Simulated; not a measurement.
# BP (F-43m): V_P, q = +2, part 2 of 2

Wanted: the geometry of V_P at charge +2 in BP (F-43m), and the states that it brings. We take a cell of 54 host atoms with 1 P taken out.

Plane-wave PAW DFT, r2SCAN; relaxation and single points of a defect supercell at fixed charge in a uniform background.

So far: The structure; Geometry, r2SCAN.

## Step 3: Single point on the relaxed structure

Level of this step: plane-wave PAW DFT, r2SCAN; single point of a charged defect supercell on the structure relaxed with r2SCAN; PAW set soft_1.

This run also reports how far each state near the gap is spread, and the spin density at the nuclei.

File qp2_M1.point/input.yaml:

```yaml
crystal:
  checkpoint: "../qp2_M1.relax.run"
  host: checkpoint
total_charge: 2
basis:
  ecutwfc: 500
  xc_grid: 2
hamiltonian:
  xc: r2scan
  pseudopotentials: { kind: paw, paw: { folder: soft_1 } }
kpoints:
  mp_grid: { grid: [2, 2, 2], shift: [0.5, 0.5, 0.5] }
magnetization:
  spin_polarized: true
  initial_magnetization: 1
  spin_locking: { lock_magnetization: hard }
scf:
  occupations: { method: fixed }
  max_iter: 60
output:
  forces: true
  eigenvalues: true
  charged_corrections:
    epsilon: 9.31
    static_epsilon: 9.42
    defect_position: [0.25, 0.583333, 0.583333]
  eigenstates: { localisation: true }
  populations: true
  efg: {}
checkpoint:
  read: "../qp2_M1.relax.run"
  write: "../qp2_M1.point.run"
  compress: false
  write_wavefunctions: false
  write_every: 100000
```

On the command line:

```sh
dft run input.yaml --threads 4 --pin off --max-ram 7536MiB --backend cpu --events-out ev --progress --plain --runs-dir out
```

Numbers of over 12 decimals in the logs are rounded to 6 here.

Output:

```text
[...]
crystal.checkpoint: the structure is that of <dir>, a `relax` run, at its step 10: its result, under r2scan at a charge of 2 e; 53 atoms read, 0 with a starting moment; crystal.structure_sha256 for this input is
[...]
Crystal: 53 atoms, lattice volume = 602.196 Å³
Basis set: ecut = 500 eV, 15353 PW (Γ), exchange–correlation on 144×144×144 points (8 copies of the dense FFT grid, shifted against one another)
Bands: 158, of which v1, the nominal top of the filled ones, is band 105 counted from 1 (104 counted from 0)
Symmetry: 1 space group operations
[...]
k-points: 4 of 8 (time reversal used)
[...]
Stability of the state it starts from, as read at its close in the collinear treatment: not read, because the mixer in use, unlike msr1, does not test its closes by its own steps (another_mixer); its run was given moments
Starting moments: Σ|m| = 1 μB on 53 of 53 sites; this step starts from the density that it was given
[...]
SCF iter   1: F=—  HF=-24004.227057 eV  |F-HF|=—  |Δ(HF+E_count)|=         —  Δρ=3.42e-7 (↑3.41e-7 ↓3.42e-7)  dr2=3.70e-9  dr2_τ=1.29e-11  dr2_m=6.81e-12  M=1.000 μB ∫|m|=1.124 μB  β_m=1.20  ethr=5.61e-12  ⟨swp⟩=3.4  Hψ=2943  notcnv=0
[...]
SCF iter   2: F=-24004.227057 eV  HF=-24004.227057 eV  |F-HF|=4.98e-10  |Δ(HF+E_count)|=  5.78e-10  Δρ=2.66e-7 (↑2.66e-7 ↓2.65e-7)  dr2=2.36e-9  dr2_τ=7.07e-12  dr2_m=9.14e-13  M=1.000 μB ∫|m|=1.124 μB  ethr=1.77e-12  ⟨swp⟩=1.6  Hψ=1396  notcnv=0
SCF 1 converged in 2 iterations: F = -24004.227057 eV  dr2 = 2.36e-9
[...]
this state was not tested for a lower state beside it, because the mixer in use, unlike msr1, does not test its closes by its own steps (another_mixer; see scf.mixing.algorithm and scf.lower_state_search)
SCF converged after 2 iterations
Magnetization: 1.0000 μB (105.0000 up, 104.0000 down)
Absolute magnetization: 1.1266 μB (∫|ρ↑−ρ↓|, with the PAW one-centre terms)
[...]
Per-site moments (μB) at R_I (Å): [(0.00537705, 0.795552), (0.000995907, 0.796273), (0.00378579, 0.793408), [... 50 left out ...]
Free energy (F): -24004.227057 eV
[...]
Internal energy: -24004.227057 eV  (E = F + TS)
E sigma→0 (E₀):  -24004.227057 eV
Fermi energy:    8.992477 (↑ 8.975907, ↓ 8.992477) eV
[...]
--- Forces (eV/Å), atoms counted from 1 ---
  atom   1  B      0.00329342    -0.00145845    -0.00213362
  atom   2  P      0.00172606    -0.00012534    -0.00249281
  [... 8 atoms left out ...]
  atom  11  P      0.00455170     0.00323321     0.00199227
  [... 1 atom left out ...]
  atom  13  P     -0.00563557     0.00102682     0.00312557
  [... 1 atom left out ...]
  atom  15  P      0.00244893     0.00170869     0.00183863
  atom  16  B      0.00142218     0.00037161     0.00595508
  [... 10 atoms left out ...]
  atom  27  P      0.00284599     0.00659574     0.00420442
  atom  28  B     -0.00108110    -0.00030576    -0.00255847
  [... 3 atoms left out ...]
  atom  32  B      0.00258791    -0.00128095    -0.00016530
  [... 1 atom left out ...]
  atom  34  B      0.00135737    -0.00553926    -0.00232985
  [... 12 atoms left out ...]
  atom  47  P      0.00275223    -0.00481844    -0.00413824
  [... 3 atoms left out ...]
  atom  51  P     -0.00060796     0.00341068    -0.00210523
  [... 2 atoms left out ...]
  max |Σ_I F_I| component: 5.17e-4 eV/Å
--- PAW observables at the nuclei: V_zz in 10²¹ V/m², potentials from the cell's mean, atoms counted from 1 ---
  [... 20 lines on atoms farther from the defect left out ...]
  atom  11  P  V_zz =    +1.755714   η = 0.4176   by run symmetry: allowed
            electrostatic potential = -1495.366622 V   contact ρ = 16083.624398 e/Å³   contact ρ_s (e/Å³): all electrons -0.048800, valence -0.041554
  [... 2 lines on atoms farther from the defect left out ...]
  atom  13  P  V_zz =    +1.737185   η = 0.3879   by run symmetry: allowed
[...]
atom  15  P  V_zz =    +1.759479   η = 0.4254   by run symmetry: allowed
[...]
atom  16  B  V_zz =    +3.172162   η = 0.0102   by run symmetry: allowed
[...]
atom  27  P  V_zz =    +1.648318   η = 0.1063   by run symmetry: allowed
[...]
atom  28  B  V_zz =    +3.187978   η = 0.0187   by run symmetry: allowed
[...]
atom  32  B  V_zz =    +3.188446   η = 0.0184   by run symmetry: allowed
[...]
atom  34  B  V_zz =    +2.978000   η = 0.0196   by run symmetry: allowed
[...]
atom  47  P  V_zz =    +1.680230   η = 0.3841   by run symmetry: allowed
[...]
atom  51  P  V_zz =    +1.675193   η = 0.3868   by run symmetry: allowed
[...]
--- Charged-cell corrections in eV (Makov–Payne, q = +2.000 e, ε = 9.310 of the electrons, 9.420 with the ions) ---
[...]
E_corr1          = +1.058016  (monopole, q²α_M/2εL)
  F Makov-Payne    = n/a  (the rows are of the electrons' constant alone; dft place-levels tells what screens the charge)
[...]
--- Band table (eV; the first three rows and the last of 8) ---
[...]
[... further k-points left out ...]
--- Löwdin populations: 53 sites ---
  site symbol       q [e]    m [muB]
     0      B      3.6439     0.0083
     1      P      4.2300     0.0003
  [... 8 atoms left out ...]
    10      P      4.2249    -0.0090
  [... 1 atom left out ...]
    12      P      4.2263    -0.0053
  [... 1 atom left out ...]
    14      P      4.2250    -0.0091
    15      B      3.3986     0.1547
  [... 10 atoms left out ...]
    26      P      4.2253    -0.0078
    27      B      3.3982     0.1631
  [... 3 atoms left out ...]
    31      B      3.3982     0.1626
  [... 1 atom left out ...]
    33      B      3.4181     0.2375
  [... 12 atoms left out ...]
    46      P      4.2259    -0.0033
  [... 3 atoms left out ...]
    50      P      4.2260    -0.0034
  [... 2 atoms left out ...]
  spilling = 0.008726 (of n_electrons = 209.000000)
```

Run time: 47 s. Hardware: 4 threads of Arm Neoverse V2, shared host; peak memory 2.8 GiB.

From eigenstates.tsv, first k-point; energies on the run's zero. The participation number counts the atoms that a state is spread over, of 53; bands count from 0.

| spin | band | energy (eV) | occupation | participation | largest share on | share |
| --- | --- | --- | --- | --- | --- | --- |
| down | 98 | 7.923 | 1.00 | 45.2 | B18 | 0.03 |
| down | 99 | 8.149 | 1.00 | 47.2 | B26 | 0.03 |
| down | 100 | 8.185 | 1.00 | 47.3 | B1 | 0.03 |
| down | 101 | 8.277 | 1.00 | 45.0 | B9 | 0.04 |
| down | 102 | 8.487 | 1.00 | 11.5 | B16 | 0.14 |
| down | 103 | 8.992 | 1.00 | 45.5 | B9 | 0.04 |
| down | 104 | 9.045 | 0.00 | 45.1 | B9 | 0.04 |
| down | 105 | 10.877 | 0.00 | 7.8 | B34 | 0.33 |
| down | 106 | 11.192 | 0.00 | 15.5 | B16 | 0.22 |
| down | 107 | 11.201 | 0.00 | 15.9 | B28 | 0.17 |
| down | 108 | 11.531 | 0.00 | 37.2 | B16 | 0.10 |
| up | 99 | 7.975 | 1.00 | 11.0 | B28 | 0.15 |
| up | 100 | 8.132 | 1.00 | 46.9 | B26 | 0.04 |
| up | 101 | 8.143 | 1.00 | 46.9 | B1 | 0.03 |
| up | 102 | 8.252 | 1.00 | 43.3 | B9 | 0.04 |
| up | 103 | 8.959 | 1.00 | 44.7 | B9 | 0.04 |
| up | 104 | 8.976 | 1.00 | 44.6 | B9 | 0.04 |
| up | 105 | 10.396 | 0.00 | 6.5 | B34 | 0.37 |
| up | 106 | 10.895 | 0.00 | 8.8 | B28 | 0.23 |
| up | 107 | 10.899 | 0.00 | 8.8 | B16 | 0.30 |
| up | 108 | 11.468 | 0.00 | 49.1 | B28 | 0.04 |
| up | 109 | 11.473 | 0.00 | 50.1 | B16 | 0.04 |

Under r2SCAN at the first k-point of a 2×2×2 shifted mesh, the highest filled state is spin down, spread over 45 of 53 atoms, and the lowest empty one, 0.05 eV above it, is spin down, spread over 45 of 53 atoms.

Löwdin populations of the atoms near the centre, and their excess over far atoms of the same element, which can also hold differences between inequivalent host sites (the log counts sites from 0):

| atom | distance from the centre (Å) | electrons | excess |
| --- | --- | --- | --- |
| B34 | 2.14 | 3.418 | -0.204 |
| B16 | 2.17 | 3.399 | -0.223 |
| B28 | 2.17 | 3.398 | -0.224 |
| B32 | 2.17 | 3.398 | -0.224 |
| P11 | 3.15 | 4.225 | -0.006 |
| P15 | 3.15 | 4.225 | -0.006 |
| P27 | 3.15 | 4.225 | -0.005 |
| P47 | 3.15 | 4.226 | -0.005 |

The largest moments in the atoms' spheres: B34 0.08, B28 0.05, B32 0.05, B16 0.05, B9 0.01, B52 0.01 μB.

Contact couplings A = (2/3) μ0 ge μB gN μN ρs / (2S h), for each element's most abundant magnetic isotope:

| atom | isotope | distance from the centre (Å) | contact spin density (e/Å³) | A (MHz) |
| --- | --- | --- | --- | --- |
| B34 | 11B | 2.14 | 0.188 | 40.1 |
| B28 | 11B | 2.17 | 0.177 | 37.7 |
| B32 | 11B | 2.17 | 0.176 | 37.5 |
| B16 | 11B | 2.17 | 0.163 | 34.6 |
| P27 | 31P | 3.15 | -0.0515 | -13.8 |
| B30 | 11B | 4.86 | 0.0649 | 13.8 |
| B22 | 11B | 4.86 | 0.0649 | 13.8 |
| B52 | 11B | 4.87 | 0.0646 | 13.7 |
| P11 | 31P | 3.15 | -0.0488 | -13.1 |
| P15 | 31P | 3.15 | -0.0487 | -13.1 |

## Step 4: Results

| Item | Value |
| --- | --- |
| charge | +2 |
| total moment | 1.00 μB, locked in the input |
| energy gained in the first finished relaxation of this state as set up | 2.00 eV, from the randomly displaced start |
| largest displacement from the ideal sites | 0.23 Å |
| atoms nearest to the centre | B 2.14, B 2.17, B 2.17, B 2.17, P 3.15, P 3.15, P 3.15, P 3.15, P 3.15, P 3.16, P 3.16, P 3.16, P 3.16, P 3.16 Å |
| highest filled state at the first k-point | spin down, spread over 45 of 53 atoms |
| lowest empty state at the first k-point | 0.05 eV above it, spin down, spread over 45 of 53 atoms |

**Reading.** At charge +2 the cell relaxes by 2.00 eV from its start (a figure that depends in part on that start) in its first finished relaxation; after the last one (r2SCAN) atoms stand up to 0.23 Å from the ideal sites; at the first k-point the highest filled state is spread over 45 of 53 atoms and the lowest empty one lies 0.05 eV above it. The energy fell by 2.001 eV from the randomly displaced start; against the sites as typed, B16 ends farthest off, by 0.23 Å, once the mean shift is taken out. Under r2SCAN the spin or a carrier reads as spread out; as far as it is, those hyperfine couplings shrink as the cell grows and aren't those of a centre alone. What this leaves open: r2SCAN makes the gap too small and tends to spread out bound carriers.

[Logs are printed without paths, hosts, clocks, repeated set-up lines and the standing remarks that a program may print on its own settings, such as how far it seeks lower states.]

[Hosts, paths, dates, database ids (printed as entryN), source tags and the programs' standing remarks are cut or masked in the printed files.]

[A defect's name tells the site on which it was built; relaxed atoms can leave that site.]

[For some hosts the program warned that the k-mesh of the response run may be too coarse for force constants and the static dielectric constant; such warnings are not shown here.]
